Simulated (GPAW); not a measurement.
## Cost against accuracy in the optics of NaH

How far do the settings move the optical read-outs of NaH?

Program: GPAW 26.7.0. Level of theory: DFT, revPBE, plane-wave PAW (GPAW data sets), scalar-relativistic, RPA, optical limit. Results are calculated unless marked as measured.

Report form: the programs' logs are mostly left out.

**1. The structure**

It takes space group Fm-3m (No. 225, cubic). The conventional cell has a = 4.880 Å, b = 4.880 Å, c = 4.880 Å, α = 90.00°, β = 90.00°, γ = 90.00°. Nearest to Na lie 6 H at 2.44 Å. Nearest to H lie 6 Na at 2.44 Å. Farther neighbours are not listed.

**2. Ground state**

First the ground state: is it a metal or has it a gap?

This step: DFT, revPBE, plane-wave PAW (GPAW data sets), scalar-relativistic, ground state (GPAW 26.7.0).

File gs.py:

```python
from ase import Atoms
from ase.dft.bandgap import bandgap
from gpaw import GPAW, PW, FermiDirac

atoms = Atoms(['Na', 'H'],
              cell=[[0.000000000000, 2.440000000000, 2.440000000000],
                    [2.440000000000, 0.000000000000, 2.440000000000],
                    [2.440000000000, 2.440000000000, 0.000000000000]],
              scaled_positions=[[0.000000000000, 0.000000000000, 0.000000000000],
                                [0.500000000000, 0.500000000000, 0.500000000000]],
              pbc=[True, True, True])
atoms.calc = GPAW(mode=PW(500), xc='revPBE', kpts={'size': (8, 8, 8), 'gamma': True},
                  occupations=FermiDirac(0.05), maxiter=150, txt='gs.txt')
print('energy (eV)', atoms.get_potential_energy())
print('Fermi level (eV)', atoms.calc.get_fermi_level())
print('valence electrons', atoms.calc.get_number_of_electrons())
print('gap (eV)', bandgap(atoms.calc, output=None)[0])
print('direct gap (eV)', bandgap(atoms.calc, direct=True, output=None)[0])
atoms.calc.write('gs.gpw')
```

Started as:

```sh
> OMP_NUM_THREADS=1 python gs.py
```

Run time: 5.6 s. Hardware: 1 thread of Intel Xeon Platinum 8488C (Sapphire Rapids), shared host; peak memory 0.12 GiB.

Numbers from this step:

| Property | Result |
| --- | --- |
| energy | -4.873 eV |
| Fermi energy | 0.06941 eV |
| gap on the k-mesh | 3.902 eV |
| direct gap on the mesh | 4.717 eV |
| electrons | 8 |

There is a gap, 3.90 eV on this mesh (points off the mesh can give less), so no carriers' term is needed.

**3. Bands for the response**

At the fixed density, many empty bands are solved on the mesh of the response, since the spectrum sums over them.

This step: DFT, revPBE, plane-wave PAW (GPAW data sets), scalar-relativistic, bands at fixed density (GPAW 26.7.0).

File nscf.py:

```python
from ase.dft.bandgap import bandgap
from gpaw import GPAW, FermiDirac

calc = GPAW('gs.gpw').fixed_density(kpts={'size': (12, 12, 12), 'gamma': True}, nbands=27, convergence={'bands': 21},
                                    occupations=FermiDirac(0.001), txt='nscf.txt')
print('gap (eV)', bandgap(calc, output=None)[0])
print('direct gap (eV)', bandgap(calc, direct=True, output=None)[0])
print('top band over the Fermi level (eV)', min(calc.get_eigenvalues(kpt=k)[20] for k in range(len(calc.get_ibz_k_points()))) - calc.get_fermi_level())
calc.write('full.gpw', mode='all')
```

Started as:

```sh
> OMP_NUM_THREADS=1 python nscf.py
```

It took 21 s on 1 thread; peak memory 0.16 GiB.

**4. Dielectric function, RPA**

Local fields let the induced charge screen the field inside the cell, which as a rule lowers ε, most along directions where the density is uneven.

This step: DFT, revPBE, plane-wave PAW (GPAW data sets), scalar-relativistic, RPA, optical limit (GPAW 26.7.0).

File df.py:

```python
from gpaw.response.df import DielectricFunction

df = DielectricFunction('full.gpw', frequencies={'type': 'nonlinear', 'domega0': 0.03, 'omega2': 8},
                        ecut=30,
                        eta=0.1,
                        nbands=21,
                        txt='df.txt')
for direction in ['x']:
    df.get_dielectric_function(xc='RPA', direction=direction, filename=f'df_{direction}.csv')
```

Started as:

```sh
> OMP_NUM_THREADS=1 python df.py
```

Elapsed: 5 s, on 1 thread; peak memory 0.18 GiB.

This step gave:

* electronic dielectric constant ε∞, mean over x, y and z (by symmetry where fewer were run): 2.701
* main peak of Im epsilon, first axis: 5.715 eV
* centre of weight of the strongest loss peak in the window: 10.72 eV

The Im ε, E ∥ x has structure finer than the step of the table below, so its rows give means over 1 eV, whole bins alone (the curve runs from 0 to 29.9 eV). Peaks (eV: height): 5.7: 8.76, 6.8: 4.21, 7.7: 2.49.

Values under the direct gap are tails of Lorentzian lines. Table of Im ε, E ∥ x by photon energy; means over each step:

```tsv
photon energy (eV)	Im ε, E ∥ x
1	0.00942
2	0.0231
3	0.0525
4	0.182
5	3.39
6	5.59
7	2.48
8	1.47
9	0.895
10	0.634
11	0.549
12	0.449
13	0.338
14	0.283
15	0.235
16	0.159
17	0.135
18	0.102
19	0.0722
20	0.0736
21	0.112
22	0.126
23	0.0950
24	0.0903
25	0.0636
26	0.0794
27	0.119
28	0.117
29	0.0901
```

**5. Bootstrap kernel with scissors of 2 eV**

The bootstrap kernel takes its long-range strength from the dielectric function itself, with no typed parameter.

This step: DFT, revPBE, plane-wave PAW (GPAW data sets), scalar-relativistic, linear-response TDDFT with the bootstrap kernel, optical limit (GPAW 26.7.0).

df.py, as its differences from that of step 4:

```diff
@@ -6,4 +6,5 @@
                         nbands=21,
+                        eshift=2,
                         txt='df.txt')
 for direction in ['x']:
-    df.get_dielectric_function(xc='RPA', direction=direction, filename=f'df_{direction}.csv')
+    df.get_dielectric_function(xc='Bootstrap', direction=direction, filename=f'df_{direction}.csv')
```

Started as:

```sh
> OMP_NUM_THREADS=1 python df.py
```

Wall time 4.9 s (1 thread); peak memory 0.17 GiB.

Read-outs, printed or worked out from the files:

| Property | Result |
| --- | --- |
| electronic dielectric constant ε∞, mean over x, y and z (by symmetry where fewer were run) | 2.952 |
| main peak of Im epsilon, first axis | 6.484 eV |
| centre of weight of the strongest loss peak in the window | 11.90 eV |

The Im ε has structure finer than the step of the table below, so its rows give means over 1 eV, whole bins alone (the curve runs from 0 to 29.9 eV). Peaks (eV: height): base run 5.7: 8.76, 6.8: 4.21, 7.7: 2.49; bootstrap kernel with scissors of 2 eV 6.5: 41.9.

The runs together. Table of Im ε by photon energy; means over each step:

```tsv
photon energy (eV)	base run	bootstrap kernel with scissors of 2 eV
1	0.00942	0.00840
2	0.0231	0.0194
3	0.0525	0.0382
4	0.182	0.0810
5	3.39	0.242
6	5.59	7.02
7	2.48	7.82
8	1.47	1.63
9	0.895	1.10
10	0.634	0.750
11	0.549	0.579
12	0.449	0.449
13	0.338	0.396
14	0.283	0.338
15	0.235	0.268
16	0.159	0.232
17	0.135	0.192
18	0.102	0.125
19	0.0722	0.115
20	0.0736	0.0854
21	0.112	0.0650
22	0.126	0.0694
23	0.0950	0.109
24	0.0903	0.108
25	0.0636	0.0811
26	0.0794	0.0759
27	0.119	0.0535
28	0.117	0.0703
29	0.0901	0.116
```

ε∞ goes from 2.70 to 2.95, the main peak, at 5.72 eV before, now lies at 6.48 eV and the centre of weight of the strongest loss peak goes from 10.7 to 11.9 eV, at about the same cost with the bands' step included (this step alone took 4.9 s, against 5 s). Kernel and scissors change together here, so their effects are mixed.

**6. Local-field cutoff, 100 eV**

The size of the dielectric matrix is changed.

This step: DFT, revPBE, plane-wave PAW (GPAW data sets), scalar-relativistic, RPA, optical limit (GPAW 26.7.0).

File df.py:

```python
from gpaw.response.df import DielectricFunction

df = DielectricFunction('full.gpw', frequencies={'type': 'nonlinear', 'domega0': 0.03, 'omega2': 8},
                        ecut=100,
                        eta=0.1,
                        nbands=21,
                        txt='df.txt')
for direction in ['x']:
    df.get_dielectric_function(xc='RPA', direction=direction, filename=f'df_{direction}.csv')
```

Started as:

```sh
> OMP_NUM_THREADS=1 python df.py
```

It took 5.7 s on 1 thread; peak memory 0.25 GiB.

This step gave:

* electronic dielectric constant ε∞, mean over x, y and z (by symmetry where fewer were run): 2.691
* main peak of Im epsilon, first axis: 5.716 eV
* centre of weight of the strongest loss peak in the window: 10.70 eV

The Im ε has structure finer than the step of the table below, so its rows give means over 1 eV, whole bins alone (the curve runs from 0 to 29.9 eV). Peaks (eV: height): base run 5.7: 8.76, 6.8: 4.21, 7.7: 2.49; local-field cutoff, 100 eV 5.7: 8.70, 6.8: 4.19, 7.7: 2.49.

The runs together. The Im ε by photon energy; means over each step:

```tsv
photon energy (eV)	base run	local-field cutoff, 100 eV
1	0.00942	0.00935
2	0.0231	0.0229
3	0.0525	0.0521
4	0.182	0.180
5	3.39	3.36
6	5.59	5.56
7	2.48	2.47
8	1.47	1.46
9	0.895	0.890
10	0.634	0.629
11	0.549	0.545
12	0.449	0.446
13	0.338	0.335
14	0.283	0.280
15	0.235	0.233
16	0.159	0.159
17	0.135	0.134
18	0.102	0.101
19	0.0722	0.0707
20	0.0736	0.0712
21	0.112	0.106
22	0.126	0.124
23	0.0950	0.0929
24	0.0903	0.0897
25	0.0636	0.0640
26	0.0794	0.0802
27	0.119	0.119
28	0.117	0.118
29	0.0901	0.0886
```

ε∞ goes from 2.70 to 2.69, the main peak stays at 5.72 eV and the centre of weight of the strongest loss peak stays at 10.7 eV, at about the same cost with the bands' step included (this step alone took 5.7 s, against 5 s).

**7. A changed input**

In this try the input is made faulty on purpose, to show what that does.

File df.py:

```python
from gpaw.response.df import DielectricFunction

df = DielectricFunction('full.gpw', frequencies={'type': 'nonlinear', 'domega0': 0.03, 'omega2': 8},
                        ecut=30,
                        eta=0.1,
                        nbands=21,
                        txt='df.txt')
for direction in ['w']:
    df.get_dielectric_function(xc='RPA', direction=direction, filename=f'df_{direction}.csv')
```

Started as:

```sh
> OMP_NUM_THREADS=1 python df.py
```

Wall time 4.9 s (1 thread); peak memory 0.18 GiB.

The run ended with an error.

The fault put into the input: a direction that is no axis.

The cure is to go back to the base run's input.

**8. Scissors of 1 eV**

A scissors shift moves all empty bands up rigidly, as a cheap stand-in for the quasiparticle correction.

df.py, as its differences from that of step 7:

```diff
@@ -6,4 +6,5 @@
                         nbands=21,
+                        eshift=1,
                         txt='df.txt')
-for direction in ['w']:
+for direction in ['x']:
     df.get_dielectric_function(xc='RPA', direction=direction, filename=f'df_{direction}.csv')
```

Started as:

```sh
> OMP_NUM_THREADS=1 python df.py
```

It took 4.5 s on 1 thread; peak memory 0.18 GiB.

Numbers from this step:

```
electronic dielectric constant ε∞, mean over x, y and z (by symmetry where fewer were run) : 2.486
main peak of Im epsilon, first axis                                                        : 6.715 eV
centre of weight of the strongest loss peak in the window                                  : 11.97 eV
```

The Im ε has structure finer than the step of the table below, so its rows give means over 1 eV, whole bins alone (the curve runs from 0 to 29.9 eV). Peaks (eV: height): base run 5.7: 8.76, 6.8: 4.21, 7.7: 2.49; scissors of 1 eV 6.7: 8.77, 7.8: 4.18, 8.7: 2.53.

The runs together. Im ε against photon energy; means over each step:

```tsv
photon energy (eV)	base run	scissors of 1 eV
1	0.00942	0.00578
2	0.0231	0.0133
3	0.0525	0.0259
4	0.182	0.0547
5	3.39	0.184
6	5.59	3.40
7	2.48	5.63
8	1.47	2.50
9	0.895	1.49
10	0.634	0.907
11	0.549	0.643
12	0.449	0.557
13	0.338	0.457
14	0.283	0.344
15	0.235	0.288
16	0.159	0.239
17	0.135	0.163
18	0.102	0.138
19	0.0722	0.104
20	0.0736	0.0740
21	0.112	0.0752
22	0.126	0.114
23	0.0950	0.129
24	0.0903	0.0968
25	0.0636	0.0918
26	0.0794	0.0651
27	0.119	0.0802
28	0.117	0.119
29	0.0901	0.117
```

ε∞ goes from 2.70 to 2.49, the main peak goes from 5.72 to 6.71 eV and the centre of weight of the strongest loss peak goes from 10.7 to 12.0 eV, at about the same cost with the bands' step included (this step alone took 4.5 s, against 5 s).

**9. Fewer bands**

Transitions reach only as high as the empty bands summed, and the bands left out also lower the static response.

df.py, as its differences from that of step 8:

```diff
@@ -5,4 +5,3 @@
                         eta=0.1,
-                        nbands=21,
-                        eshift=1,
+                        nbands=9,
                         txt='df.txt')
```

Started as:

```sh
> OMP_NUM_THREADS=1 python df.py
```

The job ended after 3.8 s (1 thread; peak memory 0.17 GiB).

Numbers from this step:

| Item | Value |
| --- | --- |
| electronic dielectric constant ε∞, mean over x, y and z (by symmetry where fewer were run) | 2.663 |
| main peak of Im epsilon, first axis | 5.722 eV |

The runs together. The Im ε by photon energy; read off at these points:

```tsv
photon energy (eV)	base run	fewer bands
0.0	0	0
1.0	0.00926	0.00912
2.0	0.0226	0.0222
3.0	0.0503	0.0493
4.0	0.151	0.147
5.0	3.23	3.10
5.7	8.62	8.43
6.0	4.75	4.78
6.2	5.31	5.35
6.8	4.00	4.10
7.0	1.95	2.02
7.7	2.46	2.54
8.0	0.923	0.955
9.0	0.988	1.01
10.0	0.646	0.674
11.0	0.683	0.724
12.0	0.539	-
13.0	0.403	-
14.0	0.270	-
15.0	0.256	-
16.0	0.152	-
17.0	0.151	-
18.0	0.111	-
19.0	0.0554	-
20.0	0.0526	-
21.0	0.0984	-
22.0	0.119	-
23.0	0.112	-
24.0	0.0763	-
25.0	0.0626	-
26.0	0.0693	-
27.0	0.121	-
28.0	0.116	-
29.0	0.0821	-
```

ε∞ goes from 2.70 to 2.66 and the main peak stays at 5.72 eV, at about the same cost with the bands' step included (this step alone took 3.8 s, against 5 s).

**10. Cost and result**

Missteps, static runs and runs along another axis are left out of this table.

Times include the step that made the bands; memory is that of the last step alone.

Times are for 1 thread of Intel Xeon Platinum 8488C (Sapphire Rapids), shared host. The series side by side:

```tsv
no.	run	electronic dielectric constant ε∞, mean over x, y and z (by symmetry where fewer were run)	main peak of Im epsilon, first axis (eV)	time	memory (GiB)
1	dielectric function, RPA	2.701	5.715	26 s	0.18
2	bootstrap kernel with scissors of 2 eV	2.952	6.484	26 s	0.17
3	local-field cutoff, 100 eV	2.691	5.716	27 s	0.25
4	scissors of 1 eV	2.486	6.715	26 s	0.18
5	fewer bands	2.663	5.722	25 s	0.17
```

**11. What came out**

| Item | Value |
| --- | --- |
| electronic dielectric constant ε∞, mean over x, y and z (by symmetry where fewer were run) (RPA) | 2.70 |
| main peak of Im epsilon, first axis | 5.72 eV |
| centre of weight of the strongest loss peak in the window, first axis | 10.7 eV |

What this shows: ε∞, missteps apart, moves most in “bootstrap kernel with scissors of 2 eV” (+9 %), “scissors of 1 eV” (-8 %) and “fewer bands” (-1 %). It changes by under 1 % in “local-field cutoff, 100 eV”. On the mesh the gap is 3.90 eV and the least direct gap 4.72 eV, so on this mesh the band edges lie at different points. Across the runs of step 10 the electronic dielectric constant ε∞, mean over x, y and z (by symmetry where fewer were run) runs from 2.49 (scissors of 1 eV) to 2.95 (bootstrap kernel with scissors of 2 eV). In the base spectrum excitons and phonon-assisted transitions are missing; revPBE gaps are as a rule too small, which pulls the onset down and ε∞ up. Long-range and bootstrap kernels model the attraction of electron and hole only roughly. The sum runs over mesh points, so small or evenly spaced maxima can still be ripples of the mesh.

[Machine, clock and banner lines and Python warnings are left out of the logs.]

[Logs are printed without paths, hosts, clocks, repeated set-up lines and the standing remarks that a program may print on its own settings, such as how far it seeks lower states.]

[Hosts, paths, dates, database ids (printed as entryN), source tags and the programs' standing remarks are cut or masked in the printed files.]
